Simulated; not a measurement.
# Which magnetic ion is it?

The database entry behind the starting cell differs from later determinations by our own check (an axis about 3.3 % short against later determinations), so it need not match the best structure at ambient conditions.

A crystal has the composition MClO, where M is a 3d element. A calculation (PBE+U, spin-orbit coupling in second variation) gives:

| Quantity | Value |
| --- | --- |
| S | 5/2 |
| g, averaged over the cell's ions | ⊥ 2.0123, ∥ 2.0150 |
| D, with anisotropic exchange | -1.43 cm⁻¹ (-42.8 GHz) |
| E | -0.086 cm⁻¹ (-2.58 GHz) |
| moment in its sphere | 3.75 μB |

**Question.** Which ion is it, and why?

The crystal is FeClO, space group Pmmn. The spin sits on Fe, with 4 O + 2 Cl at 1.88 to 2.29 Å round it. With the usual charges of the other elements M must be +3. The high-spin ion of that charge with S = 5/2 in this row is Fe³⁺ high-spin d⁵. Low-spin ions are left aside. The shift from the free-electron value is small, as for a half-filled shell without orbital momentum.

Cost of the run (SCF, magnetic anisotropy and fields at the nuclei, PBE+U, spin-polarised, FeClO, 6 atoms, k-mesh 6×5×3, cutoff 420 eV): 75 s of wall time on 2 threads of Arm Neoverse V2, shared host.

[Hosts, paths, dates, database ids (printed as entryN), source tags and the programs' standing remarks are cut or masked in the printed files.]
